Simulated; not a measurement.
# Volume and pressure dependence of the optical dielectric constant of zinc-blende BP

Squeezing a crystal packs its electrons more densely, which should raise the optical dielectric constant ε∞. It also changes the energies needed to polarise them, which may lower it. Anyone who uses boron phosphide in an optical path under hydrostatic pressure needs to know which effect wins and how far the refractive index moves. The first attempt below contains an error in the pressure step, which is corrected further on.

## Two pictures of the response

The response to volume is measured by the exponent of the susceptibility:

n = d ln(ε∞ − 1)/d ln V

The Clausius-Mossotti picture treats the cell as a polarisable unit in the local field of the others, with polarisability α:

(ε∞ − 1)/(ε∞ + 2) = 4πα/(3V)

Taking logarithms and differentiating gives

n = [(ε∞ + 2)/3] · (d ln α/d ln V − 1)

If α is fixed, n is negative and compression raises ε∞.

The single-gap (Penn) picture replaces all interband transitions by one mean gap Ē:

ε∞ − 1 ≈ (ħω_p/Ē)²

The number of valence electrons per cell is fixed, so ω_p² ∝ 1/V and

n = −1 − 2 d ln Ē/d ln V

If Ē scales as the hopping between neighbours, Ē ∝ d⁻² with bond length d, then Ē ∝ V^(−2/3) and n = −1 + 4/3 = 1/3. The two pictures disagree even in sign.

## Exponents from three volumes

The rows below were computed with PBE, plane waves and PAW. Here ε∞ is the linear response of the electrons at the zone centre, on cells relaxed at the same level. Starting structures of one or more of the runs came from the Crystallography Open Database. A further run at V*/V₀ = 0.9 is kept aside as a test.

| quantity | symbol | value | unit | origin |
| --- | --- | --- | --- | --- |
| volume ratio of the withheld run | V^*/V_0 | 0.9 | – | imposed in the run |

Rows near rest (computed: unnamed code, plane waves and PAW, PBE, linear response at the zone centre, on cells relaxed at the same level):

| V/V₀ | ln(V/V₀) | P (GPa) | ε∞ | ln(ε∞ − 1) | gap on the mesh (eV) |
| --- | --- | --- | --- | --- | --- |
| 0.980 | −0.02020 | 3.410 | 9.1484 | 2.09782 | 1.220 |
| 1.000 | 0.00000 | 0.008 | 9.1574 | 2.09893 | 1.249 |
| 1.020 | 0.01980 | −3.082 | 9.1697 | 2.10043 | 1.277 |

The central difference across the outer rows gives

n = (2.10043 − 2.09782)/(0.01980 + 0.02020) = 0.0652

so ε∞ falls slightly on compression. A fixed polarisability would require

n_CM = −(9.1574 + 2)/3 = −3.72

To reproduce the rows, the polarisability must instead grow with volume as

d ln α/d ln V = 1 + 3 × 0.0652/(9.1574 + 2) = 1.02

It grows almost in proportion to the cell. Fixed polarisabilities suit molecules and closed shells that do not overlap, not the shared electrons of covalent bonds.

In the single-gap picture the rows imply

d ln Ē/d ln V = −(0.0652 + 1)/2 = −0.533

which is a slower closing than the −2/3 of the d⁻² rule. The fundamental gap does the opposite and widens on expansion:

d ln E_g/d ln V = ln(1.277/1.220)/(0.01980 + 0.02020) = 1.1

There is no contradiction. The fundamental gap of BP is indirect, while ε∞ is set by strong direct transitions across the whole zone.

## From volume to pressure

The outer rows also give the bulk modulus:

B₀ = −(−3.082 − 3.410)/(0.01980 + 0.02020) = 162.3 GPa

With d ln V = −dP/B₀, the change of the susceptibility is carried over to the index:

dn_r/dP = −n(ε∞ − 1)/B₀

dn_r/dP = −0.0652 × (9.1574 − 1)/162.3 = −0.00328 GPa⁻¹

## The index moves too fast

Since n_r = √ε∞, the relative change of the index must be half that of ε∞. Between the outer rows ε∞ changes by about 0.021, or 0.23 %, over 6.492 GPa. The index may therefore change by about 0.12 %. The slope just found would change it by about 0.021 over the same range, which is about 0.7 % of √9.1574 = 3.026. That is six times too much.

The formula used was that of dε∞/dP. The square root had been left out of the differentiation:

dn_r = dε∞/(2√ε∞)

The corrected slope is

dn_r/dP = −n(ε∞ − 1)/(2√ε∞ B₀)

dn_r/dP = −0.0652 × (9.1574 − 1)/(2 × √9.1574 × 162.3) = −5.41×10⁻⁴ GPa⁻¹

This applies near zero pressure and to light well below the gap but above the lattice vibrations in frequency.

## Ten per cent compression

Each picture now predicts ε∞ at V*/V₀ = 0.9. The power law with the fitted exponent gives

ε*_fit = 1 + (9.1574 − 1) × 0.9^0.0652 = 9.102

a change from rest of 9.102 − 9.1574 = −0.0554.

For fixed polarisability, the Clausius-Mossotti ratio y rises as 1/V:

y = (9.1574 − 1)/(9.1574 + 2)/0.9 = 0.8124

ε*_CM = (1 + 2 × 0.8124)/(1 − 0.8124) = 13.99

a change of 13.99 − 9.1574 = +4.83.

The d⁻² rule gives

ε*_d⁻² = 1 + (9.1574 − 1) × 0.9^(1/3) = 8.876

a change of 8.876 − 9.1574 = −0.281.

| quantity | by hand | reference | unit | hand value less reference |
| --- | --- | --- | --- | --- |
| ε∞ at V/V₀ = 0.9, fitted power law | 9.102 | 9.140 (a) | – | −0.038 (−0.4 %) |
| ε∞ at V/V₀ = 0.9, fixed polarisability | 13.99 | 9.140 (a) | – | +4.85 (+53 %) |
| ε∞ at V/V₀ = 0.9, mean gap ∝ d⁻² | 8.876 | 9.140 (a) | – | −0.26 (−2.9 %) |
| change of ε∞ from rest, fitted power law | −0.0554 | −0.0174 (a) | – | −0.0380 |

(a) Full calculation of the withheld run: unnamed code, plane waves and PAW, PBE, linear response at the zone centre, on cells relaxed at the same level.

The reference is the run kept aside, computed at the same level as the rows, so the choice of functional cannot explain the misses. Fixed polarisability fails in sign. The d⁻² rule has the right sign but far too large a change.

The fitted law comes within 0.4 % of ε∞, but this flatters it: assuming no change at all would have come closer. Its predicted fall is about three times the computed one. The rows show why. ln(ε∞ − 1) rises by about 0.0011 over the lower interval and by about 0.0015 over the upper, slightly narrower one, so the exponent shrinks on compression. The reference confirms the trend: ε∞ falls by 0.0090 in the first 2 % of compression and by only about 0.008 in the next 8 %. The full calculation shows that ε∞ even passes through a shallow minimum shortly before the withheld volume and then rises slightly. A constant exponent therefore puts ε∞ too low. The estimated numerical uncertainty of each ε∞, roughly 0.03, is larger than these computed changes, but it is nearly the same at every volume, so it should largely cancel when two volumes are compared.

For BP in PBE, then, the thinning of the electrons on expansion and the closing of the mean gap nearly cancel. Near rest the gap just wins: compression lowers ε∞ slightly, and the index changes by −5.41×10⁻⁴ GPa⁻¹.

## The next calculation

The next step is linear response with a hybrid functional on the same series of volumes. It should widen the gaps that PBE makes too small, and so lower ε∞. Its effect on n is a conjecture: if the mean gap shifts upward by the same energy at every volume, its relative change with volume shrinks and n falls. A shift of about 7 % of Ē would bring n to zero. With a smaller shift the index would still fall with pressure, but less than found here; a larger one would make it rise. The near-cancellation is thus a safer result than the sign of what remains.

Wall times in the study that this comes from, which may hold more runs than are used here (PBE, BP, 2 atoms, cutoff 420 eV), all on 4 threads of AMD EPYC 7B13 (Zen 3), shared host:

| run | k-mesh | runs | wall time |
| --- | --- | --- | --- |
| cell relaxation | 10×10×10 | 1 | 1.5 s |
| cell relaxation | 12×12×12 | 1 | 1.1 s |
| DFPT phonons and Raman tensors | 12×12×12 | 1 | 25 s |
| SCF | 12×12×12 | 9 | 0.49 to 0.55 s each |
| DFPT phonons | 12×12×12 | 9 | 8.4 to 9 s each |
